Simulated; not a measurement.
# Calculated records

### MoP2 (Cmc2_1): phonon-mediated transition temperature

It takes space group Cmc2_1 (No. 36, orthorhombic). The conventional cell has a = 3.124 Å, b = 11.144 Å, c = 4.951 Å, α = 90.00°, β = 90.00°, γ = 90.00°. Nearest to Mo lie 7 P at 2.47 to 2.48 Å. Nearest to P lie 1 P at 2.16 Å and 4 Mo at 2.47 Å. P has 1 P at 2.16 Å and 3 Mo at 2.47 to 2.48 Å nearest. Farther neighbours are not listed.

- method: DFT PBEsol, scalar-relativistic, plane waves, PAW; PAW set soft_1
- program: unnamed code
- settings of one run: cutoff 420 eV, 8×8×4 k-mesh, Methfessel-Paxton occupations, smearing width 0.2 eV, 20×20×12 scattering mesh, 2×2×2 q-mesh, PAW set soft 1
- cost: 7 runs, 16 min in all on 8 threads of Arm Neoverse V2, shared host (the runs of this entry)
- notes: The program’s warnings: phonon interpolation lacks quadrupole term. The resistivity is not converged: the component that moves most changes by 13 % between the two finest meshes at 300 K. By the run’s own test λ is not converged in the fine mesh: it moves by 5 % between the two finest, and by up to 25 % in the other runs. The run’s transport test calls it not converged in the mesh; ρ(300 K) moves by 13 % in the component that moves most. These meshes are coarse. μ* is a typed number, phonons are harmonic, and spin fluctuations are left out; with λ this near or under μ*(1 + 0.62 λ), the formulas give Tc only to its order of magnitude, or none.
- meshes: q 2×2×2, k 8×8×4, scattering 20×20×12
- coupling constant λ: 0.155
- log mean phonon energy ħω_log: 30.0 meV

In the last run (PBEsol, q 2×2×2, k 8×8×4, scattering 20×20×12), with λ = 0.16 and ħω_log = 30.0 meV, Tc at μ* = 0.13 is under 1 mK by the formulas. In that run Allen and Dynes's formula gives no transition above 0.05 K at μ* = 0.10 or more.

[Hosts, paths, dates, database ids (printed as entryN), source tags and the programs' standing remarks are cut or masked in the printed files.]
